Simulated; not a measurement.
# Collinear magnetic orders of EuMn2As2

Wanted: the moments of EuMn2As2 and the energy of each order that was tried.

Main program and level: unnamed code; PBE with U = 6 eV on Eu f; plane-wave spin-polarised DFT, collinear, PAW, self-consistent single point; PAW set soft_1.

### Step 1. The starting structure

It takes space group P-3m1 (No. 164, trigonal). Conventional cell: a = 4.015 Å, b = 4.015 Å, c = 7.125 Å, α = 90.00°, β = 90.00°, γ = 120.00°. Nearest to Eu lie 6 As at 3.04 Å. Nearest to Mn lie 4 As at 2.42 to 2.45 Å. As has 4 Mn at 2.42 to 2.45 Å and 3 Eu at 3.04 Å nearest. Farther neighbours are not listed.

### Step 2. Order 1, typed as ferro +++

The first start has every moment pointing the same way.

The input, input.yaml:

```yaml
crystal:
  lattice:
    - [4.014804645, 0.0, 0.0]
    - [-2.0074023225, 3.4769228138, 0.0]
    - [0.0, 0.0, 7.124742]
  atoms:
    - { symbol: Eu, position: [0.0, 0.0, 0.0], spin: 7.0 }
    - { symbol: Mn, position: [0.66666667, 0.33333333, 0.385679], spin: 3.5 }
    - { symbol: Mn, position: [0.33333333, 0.66666667, 0.614321], spin: 3.5 }
    - { symbol: As, position: [0.66666667, 0.33333333, 0.724843] }
    - { symbol: As, position: [0.33333333, 0.66666667, 0.275157] }
magnetization:
  spin_polarized: true
kpoints:
  mp_grid: { grid: [10, 10, 6] }
hamiltonian:
  xc: pbe
  hubbard:
    sites: [{ species: Eu, l: f, u_eff: 6.0 }]
    projectors: ortho-atomic
  pseudopotentials: { kind: paw, paw: { folder: soft_1 } }
scf:
  occupations: { method: fermi_dirac, width: 0.05 }
  lower_state_search: "off"
checkpoint:
  write: ground.run
  compress: false
  write_wavefunctions: false
  write_every: 100000
```

On the command line:

```sh
> dft run input.yaml --threads 4 --pin off --max-ram 8192MiB --backend cpu --events-out ev --progress --plain --runs-dir out
```

Numbers of over 12 decimals in the logs are rounded to 6 here.

Output:

```text
Engine: dft, aarch64-unknown-linux-gnu
Pseudopotentials: kind: paw
Pseudopotential: Eu, paw, valence charge 17, recommended cutoff 420 eV (normal), soft_1/Eu.paw
Pseudopotential: Mn, paw, valence charge 15, recommended cutoff 420 eV (normal), soft_1/Mn.paw
Pseudopotential: As, paw, valence charge 15, recommended cutoff 420 eV (normal), soft_1/As.paw
Functional definition: PBE
  parameter kappa = 0.804
  parameter beta = 0.066725
  exchange = pbe_x(kappa = kappa, mu = beta*pi^2/3)
  correlation = pbe_c(beta = beta)
Crystal: 5 atoms, lattice volume = 99.455 Å³
Basis set: ecut = 420 eV, 1955 PW (Γ)
Bands: 55, of which v1, the nominal top of the filled ones, is band 39 counted from 1 (38 counted from 0)
Symmetry: 12 space group operations
Space group: P-3m1 (ITA 164), of the structure as read, at distance tolerance 4.6e-5 Å
Magnetic group: BNS 164.85 (UNI 1315), of the structure as read, at distance tolerance 4.6e-5 Å
k-points: 72 of 600
Non-local potential: Eu, projectors of the file, l = 0: 3, l = 1: 2, l = 2: 2, l = 3: 3
Non-local potential: Mn, projectors of the file, l = 0: 3, l = 1: 2, l = 2: 3, l = 3: 1
Non-local potential: As, projectors of the file, l = 0: 2, l = 1: 2, l = 2: 3, l = 3: 1
PAW form: soft (Blöchl's): semilocal exchange-correlation on the pseudo side does not see the compensation charge
PAW one-centre angular grid: Eu, 590 points (default); XC on 64 Gauss nodes
PAW one-centre angular grid: Mn, 590 points (default); XC on 64 Gauss nodes
PAW one-centre angular grid: As, 590 points (default); XC on 64 Gauss nodes
Initial density: superposition of atomic densities (chi_scale 0.1, normalization cell)
Starting moments: Σ|m| = 14 μB on 3 of 5 sites
Initial wavefunctions: pseudopotential atomic-orbital guess
Functional: x = pbe(κ = 0.804, μ = 0.219515), c = pbe(β = 0.066725)
SCF iter   1: F=—  HF=-26276.465723 eV  |F-HF|=—  |Δ(HF+E_count)|=         —  Δρ=1.83e-1 (↑1.83e-1 ↓1.43e-1)  dr2=4.05e0  dr2_m=2.36e1  M=13.190 μB ∫|m|=13.655 μB  β_m=0.30  ethr=3.10e-3  ⟨swp⟩=5.9  Hψ=26625  notcnv=0  defer=1
preconditioner: auto → Kerker (q_TF=auto, 2.614 Å⁻¹)  [metal: Δε(μ)=0.003 eV  Ē_g=10.167 eV  σ=0.050 eV  W_gap=0.02  n_scr=34 (ndim 8)  ℏωp=23.3 eV  f_vac=0.000  D(μ)=4.77/eV (n_scr^D=36)]
spin=Collinear: Kerker preconditioning applied to the charge; magnetization (m = ρ↑ − ρ↓) channel mixes plain (no charge-response kernel on spin).
SCF iter   2: F=—  HF=-26277.655893 eV  |F-HF|=—  |Δ(HF+E_count)|=    1.19e0  Δρ=1.24e-1 (↑1.24e-1 ↓1.00e-1)  dr2=1.31e0  dr2_m=1.13e1  M=13.059 μB ∫|m|=13.552 μB  β_m=0.30  ethr=3.10e-3  ⟨swp⟩=2.8  Hψ=14152  notcnv=0  defer=711
SCF iter   3: F=—  HF=-26278.260941 eV  |F-HF|=—  |Δ(HF+E_count)|=   6.05e-1  Δρ=7.69e-2 (↑7.69e-2 ↓7.36e-2)  dr2=4.82e-1  dr2_m=5.10e0  M=12.872 μB ∫|m|=13.408 μB  β_m=0.30  ethr=1.70e-3  ⟨swp⟩=3.5  Hψ=15765  notcnv=0  defer=719
SCF iter   4: F=—  HF=-26278.547496 eV  |F-HF|=—  |Δ(HF+E_count)|=   2.87e-1  Δρ=5.36e-2 (↑5.24e-2 ↓5.36e-2)  dr2=1.42e-1  dr2_m=2.54e0  M=12.787 μB ∫|m|=13.346 μB  β_m=0.30  ethr=6.26e-4  ⟨swp⟩=2.8  Hψ=11930  notcnv=0  defer=713
SCF iter   5: F=—  HF=-26278.715848 eV  |F-HF|=—  |Δ(HF+E_count)|=   1.68e-1  Δρ=3.95e-2 (↑3.69e-2 ↓3.95e-2)  dr2=2.49e-2  dr2_m=1.32e0  M=12.744 μB ∫|m|=13.321 μB  β_m=0.30  ethr=1.84e-4  ⟨swp⟩=3.1  Hψ=13708  notcnv=0  defer=715
SCF iter   6: F=—  HF=-26278.838536 eV  |F-HF|=—  |Δ(HF+E_count)|=   1.23e-1  Δρ=2.81e-2 (↑2.69e-2 ↓2.81e-2)  dr2=9.74e-3  dr2_m=6.87e-1  M=12.672 μB ∫|m|=13.268 μB  β_m=0.30  ethr=3.23e-5  ⟨swp⟩=2.5  Hψ=13247  notcnv=0  defer=714
SCF iter   7: F=—  HF=-26278.893489 eV  |F-HF|=—  |Δ(HF+E_count)|=   5.50e-2  Δρ=2.02e-2 (↑1.89e-2 ↓2.02e-2)  dr2=5.96e-3  dr2_m=3.48e-1  M=12.594 μB ∫|m|=13.205 μB  β_m=0.30  ethr=1.27e-5  ⟨swp⟩=2.6  Hψ=13940  notcnv=0  defer=714
SCF iter   8: F=—  HF=-26278.924386 eV  |F-HF|=—  |Δ(HF+E_count)|=   3.09e-2  Δρ=1.68e-2 (↑1.68e-2 ↓1.42e-2)  dr2=4.86e-3  dr2_m=2.19e-1  M=12.569 μB ∫|m|=13.189 μB  β_m=0.30  ethr=7.75e-6  ⟨swp⟩=2.5  Hψ=14437  notcnv=0  defer=712
Mixer restart at iter 8: flushing history
spin-set hold released at iteration 8 (site moments contracting): the magnetisation degrees of freedom join the quasi-Newton model from the next iteration; the mixer history was flushed
SCF iter   9: F=—  HF=-26278.939535 eV  |F-HF|=—  |Δ(HF+E_count)|=   1.51e-2  Δρ=1.11e-2 (↑1.11e-2 ↓1.05e-2)  dr2=1.50e-3  dr2_m=1.06e-1  M=12.523 μB ∫|m|=13.150 μB  β_m=0.60  ethr=6.31e-6  ⟨swp⟩=2.1  Hψ=12412  notcnv=0  defer=710
[...]
SCF iter  11: F=—  HF=-26278.960961 eV  |F-HF|=—  |Δ(HF+E_count)|=   2.34e-3  Δρ=1.94e-3 (↑6.62e-4 ↓1.94e-3)  dr2=3.79e-3  dr2_m=1.34e-3  M=12.389 μB ∫|m|=13.032 μB  β_m=0.70  ethr=1.95e-6  ⟨swp⟩=2.8  Hψ=16834  notcnv=0  defer=702
SCF iter  12: F=—  HF=-26278.961680 eV  |F-HF|=—  |Δ(HF+E_count)|=   7.19e-4  Δρ=1.91e-3 (↑1.91e-3 ↓3.21e-4)  dr2=2.38e-3  dr2_m=1.01e-3  M=12.365 μB ∫|m|=13.002 μB  β_m=0.65  ethr=1.95e-6  ⟨swp⟩=2.2  Hψ=14201  notcnv=0  defer=694
SCF iter  13: F=—  HF=-26278.961158 eV  |F-HF|=—  |Δ(HF+E_count)|=   5.22e-4  Δρ=3.07e-4 (↑3.07e-4 ↓1.35e-4)  dr2=4.15e-5  dr2_m=3.94e-5  M=12.348 μB ∫|m|=12.985 μB  β_m=0.82  ethr=1.95e-6  ⟨swp⟩=2.1  Hψ=12553  notcnv=0  defer=687
SCF iter  14: F=—  HF=-26278.961176 eV  |F-HF|=—  |Δ(HF+E_count)|=   1.81e-5  Δρ=7.16e-5 (↑7.16e-5 ↓3.95e-5)  dr2=7.14e-6  dr2_m=1.54e-6  M=12.341 μB ∫|m|=12.976 μB  β_m=0.91  ethr=5.38e-8  ⟨swp⟩=2.2  Hψ=12135  notcnv=0  defer=682
SCF iter  15: F=—  HF=-26278.961177 eV  |F-HF|=—  |Δ(HF+E_count)|=   1.58e-6  Δρ=4.06e-5 (↑4.06e-5 ↓3.38e-5)  dr2=7.41e-6  dr2_m=4.67e-8  M=12.339 μB ∫|m|=12.974 μB  β_m=0.82  ethr=9.27e-9  ⟨swp⟩=2.0  Hψ=12324  notcnv=0  defer=682
SCF iter  16: F=—  HF=-26278.961177 eV  |F-HF|=—  |Δ(HF+E_count)|=   6.35e-7  Δρ=1.93e-5 (↑1.93e-5 ↓1.18e-5)  dr2=1.18e-6  dr2_m=2.70e-8  M=12.339 μB ∫|m|=12.974 μB  β_m=0.79  ethr=9.27e-9  ⟨swp⟩=2.0  Hψ=8676  notcnv=0  defer=682
SCF iter  17: F=—  HF=-26278.961177 eV  |F-HF|=—  |Δ(HF+E_count)|=   8.14e-8  Δρ=6.75e-6 (↑6.75e-6 ↓6.06e-6)  dr2=1.73e-7  dr2_m=1.94e-9  M=12.340 μB ∫|m|=12.975 μB  β_m=0.90  ethr=1.53e-9  ⟨swp⟩=2.2  Hψ=11005  notcnv=0  defer=682
iter 18 met the thresholds in force, and the SCF goes on: an eigenvalue changes by 0.87 meV, over its tolerance of 0.50 meV (output.eigenvalues, Limitations)
SCF iter  18: F=-26278.961177 eV  HF=-26278.961177 eV  |F-HF|=2.29e-8  |Δ(HF+E_count)|=   2.91e-9  Δρ=3.96e-6 (↑3.96e-6 ↓1.30e-6)  dr2=2.01e-8  dr2_m=3.41e-9  M=12.340 μB ∫|m|=12.974 μB  β_m=0.92  ethr=1.30e-10  ⟨swp⟩=10.9  Hψ=28992  notcnv=0
SCF iter  19: F=-26278.961177 eV  HF=-26278.961177 eV  |F-HF|=3.72e-9  |Δ(HF+E_count)|=   3.21e-9  Δρ=1.60e-6 (↑1.60e-6 ↓9.01e-7)  dr2=5.06e-9  dr2_m=3.13e-10  M=12.340 μB ∫|m|=12.975 μB  ethr=2.61e-11  ⟨swp⟩=1.2  Hψ=18444  notcnv=0
SCF 1 converged in 19 iterations: F = -26278.961177 eV  dr2 = 5.06e-9
  greatest PAW one-centre occupation: 1.000 electrons in one spin orbital (limit 2), on the Mn atom at site 2 (counted from 0), in its partial waves of l = 0
SCF converged after 19 iterations
an eigenvalue changed by more than its tolerance at an iteration that met the thresholds in force, so the SCF went on 1 time: the last check found none over its tolerance
Magnetization: 12.3396 μB (44.6698 up, 32.3302 down)
Absolute magnetization: 12.9687 μB (∫|ρ↑−ρ↓|, with the PAW one-centre terms)
Spin contamination: 0.1932 ħ² per cell (⟨S²⟩ above its minimum at these occupations)
Per-site moments (μB) at R_I (Å): [(6.859712, 1.252272), (2.540098, 0.996788), (2.540098, 0.996788), (-0.110359, 0.996788), (-0.110359, 0.996788)]
Free energy (F): -26278.961177 eV
Harris-Foulkes:  -26278.961177 eV  (|F-HF|=3.72e-9)
Internal energy: -26278.929468 eV  (E = F + TS)
E sigma→0 (E₀):  -26278.945322 eV
Entropy (-TS):   -0.031709 eV (-6.342 meV/atom)
Fermi energy:    12.285796 eV
--- Per-component energies (eV) ---
  E_band       = -940.968769
  E_kinetic    = 1128.975800
  E_local      = -10936.996667  (includes V_loc(G=0)·N_el)
  E_nonlocal   = 814.790823
  E_hartree    = 4977.105045
  E_xc         = -507.030848
  E_vxc        = -599.615323  (∫ρ·V_xc dr)
  E_hubbard    = 0.276490  (on-site DFT+U / exact-exchange correction)
  E_vhub       = -20.238357  (the Hubbard potential's part of the band-sum identity)
  E_paw        = -13153.698633  (= ΣΔE_a)
  E_vpaw       = -1282.100683  (= ΣTr[D̂ρ^β])
  E_aug_tail   = 0.000190  (compensation charges beyond the density's cutoff)
  E_ewald      = -8602.351668
  E_smearing   = -0.031709  (= −TS)
  E_closure    = -0.000000  (closes the sum)
  Σ components = -26278.961177   (vs F -26278.961177, Δ=0.00e0)
Occupation matrices written to <dir>
```

Wall time 41 s (4 threads of Arm Neoverse N1, shared host); peak memory 0.94 GiB; 2.6 min of CPU time.

The column dr2 measures how far the density is from self-consistency, as an energy; F and HF (Harris–Foulkes) agree once it is small.

Site moment by atom:

```
atom  site moment (μB)
 Eu1              6.86
 Mn2              2.54
 Mn3              2.54
 As4             -0.11
 As5             -0.11
```

The run ends ferromagnetic, with moments up to 6.86 μB.

### Step 3. Run 2 (antiferro q=(0,1/2,0) +−+−+−)

Wavevectors q are in fractions of the reciprocal vectors of the first cell as typed.

Opposed moments come next; the k mesh has the same density, so that energies compare.

The cell is doubled to 10 atoms to hold this order.

input.yaml, the sections that differ from step 2:

```yaml
crystal:
  lattice:
    - [4.014804645, 0.0, 0.0]
    - [-4.014804645, 6.9538456276, 0.0]
    - [0.0, 0.0, 7.124742]
  atoms:
    - { symbol: Eu, position: [0.0, 0.0, 0.0], spin: 7.0 }
    - { symbol: Eu, position: [0.0, 0.5, 0.0], spin: -7.0 }
    - { symbol: Mn, position: [0.66666667, 0.166666665, 0.385679], spin: 3.5 }
    - { symbol: Mn, position: [0.66666667, 0.666666665, 0.385679], spin: -3.5 }
    - { symbol: Mn, position: [0.33333333, 0.333333335, 0.614321], spin: 3.5 }
    - { symbol: Mn, position: [0.33333333, 0.833333335, 0.614321], spin: -3.5 }
    - { symbol: As, position: [0.66666667, 0.166666665, 0.724843] }
    - { symbol: As, position: [0.66666667, 0.666666665, 0.724843] }
    - { symbol: As, position: [0.33333333, 0.333333335, 0.275157] }
    - { symbol: As, position: [0.33333333, 0.833333335, 0.275157] }
kpoints:
  mp_grid: { grid: [10, 5, 6] }
# magnetization, hamiltonian, scf, checkpoint: as in step 2
```

Output:

```text
[...]
Crystal: 10 atoms, lattice volume = 198.911 Å³
Basis set: ecut = 420 eV, 3901 PW (Γ)
Bands: 110, of which v1, the nominal top of the filled ones, is band 77 counted from 1 (76 counted from 0)
Symmetry: 2 space group operations
[...]
k-points: 96 of 300 (time reversal used)
[...]
Starting moments: Σ|m| = 28 μB on 6 of 10 sites
Starting magnetic order: antiferromagnet; a translation exchanges its spin sublattices: spin-degenerate at every k-point
[...]
SCF iter   1: F=—  HF=-52553.392351 eV  |F-HF|=—  |Δ(HF+E_count)|=         —  Δρ=1.63e-1 (↑1.63e-1 ↓1.63e-1)  dr2=7.51e0  dr2_m=4.66e1  M=0.000 μB ∫|m|=27.701 μB  β_m=0.30  ethr=3.10e-3  ⟨swp⟩=5.0  Hψ=34355  notcnv=0  defer=811
[...]
SCF iter  18: F=-52558.023462 eV  HF=-52558.023462 eV  |F-HF|=1.87e-8  |Δ(HF+E_count)|=   3.43e-8  Δρ=2.56e-6 (↑2.56e-6 ↓2.56e-6)  dr2=6.03e-8  dr2_m=4.58e-10  M=0.000 μB ∫|m|=27.519 μB  ethr=6.49e-11  ⟨swp⟩=12.0  Hψ=57054  notcnv=0
SCF 1 converged in 18 iterations: F = -52558.023462 eV  dr2 = 6.03e-8
[...]
SCF converged after 18 iterations
Magnetization: 0.0000 μB (77.0000 up, 77.0000 down)
Absolute magnetization: 27.5271 μB (∫|ρ↑−ρ↓|, with the PAW one-centre terms)
[...]
Per-site moments (μB) at R_I (Å): [(6.858433, 1.252272), (-6.858433, 1.252272), (2.951172, 0.996788), (-2.951172, 0.996788), (2.945084, 0.996788), (-2.945084, 0.996788), (-0.037532, 0.996788), (0.037532, 0.996788), (-0.024176, 0.996788), (0.024176, 0.996788)]
Free energy (F): -52558.023462 eV
[...]
Internal energy: -52557.963096 eV  (E = F + TS)
E sigma→0 (E₀):  -52557.993279 eV
Entropy (-TS):   -0.060366 eV (-6.037 meV/atom)
Fermi energy:    12.245001 eV
[...]
Occupation matrices written to <dir>
```

It took 3 min on 4 threads; peak memory 3 GiB; 12 min of CPU time.

Site moment by atom:

```
atom  site moment (μB)
 Eu1              6.86
 Eu2             -6.86
 Mn3              2.95
 Mn4             -2.95
 Mn5              2.95
 Mn6             -2.95
 As7             -0.04
 As8              0.04
 As9             -0.02
As10              0.02
```

The run ends antiferromagnetic, with moments up to 6.86 μB, 10.1 meV an atom below the first run in free energy.

### Step 4. Start 3: antiferro q=(0,1/2,0) +−+−−+

A self-consistent run from these starting moments shows which magnetic state they lead to.

This order needs a doubled cell of 10 atoms.

input.yaml: that of step 3 with these lines changed.

```diff
@@ -10,4 +10,4 @@
     - { symbol: Mn, position: [0.66666667, 0.666666665, 0.385679], spin: -3.5 }
-    - { symbol: Mn, position: [0.33333333, 0.333333335, 0.614321], spin: 3.5 }
-    - { symbol: Mn, position: [0.33333333, 0.833333335, 0.614321], spin: -3.5 }
+    - { symbol: Mn, position: [0.33333333, 0.333333335, 0.614321], spin: -3.5 }
+    - { symbol: Mn, position: [0.33333333, 0.833333335, 0.614321], spin: 3.5 }
     - { symbol: As, position: [0.66666667, 0.166666665, 0.724843] }
```

Output:

```text
[...]
Crystal: 10 atoms, lattice volume = 198.911 Å³
Basis set: ecut = 420 eV, 3901 PW (Γ)
Bands: 110, of which v1, the nominal top of the filled ones, is band 77 counted from 1 (76 counted from 0)
Symmetry: 4 space group operations
[...]
k-points: 96 of 300
[...]
Starting moments: Σ|m| = 28 μB on 6 of 10 sites
[...]
Free energy (F): -52558.315343 eV
[...]
Internal energy: -52558.271753 eV  (E = F + TS)
E sigma→0 (E₀):  -52558.293548 eV
Entropy (-TS):   -0.043590 eV (-4.359 meV/atom)
Fermi energy:    12.337552 eV
[...]
Occupation matrices written to <dir>
[key lines of the parts left out:]
SCF converged after 18 iterations
Magnetization: 0.0000 μB (77.0000 up, 77.0000 down)
```

The job ended after 1.8 min (4 threads; peak memory 3.1 GiB; 7 min of CPU time).

Site moment by atom:

```
atom  site moment (μB)
 Eu1              6.86
 Eu2             -6.86
 Mn3              3.19
 Mn4             -3.19
 Mn5             -3.19
 Mn6              3.19
 As7              0.00
 As8              0.00
 As9              0.00
As10              0.00
```

The run ends antiferromagnetic, with moments up to 6.86 μB, 39.3 meV an atom below the first run in free energy.

[end of part 1 of 2]

[Logs and program files are shortened in this print: banners, set-up blocks, solver, clock and traceback lines can be left out without a mark of their own.]

[Logs are printed without paths, hosts, clocks, repeated set-up lines and the standing remarks that a program may print on its own settings, such as how far it seeks lower states.]

[Hosts, paths, dates, database ids (printed as entryN), source tags and the programs' standing remarks are cut or masked in the printed files.]

[Where a cell is said to come from a database of computed structures, the database is the Materials Project.]
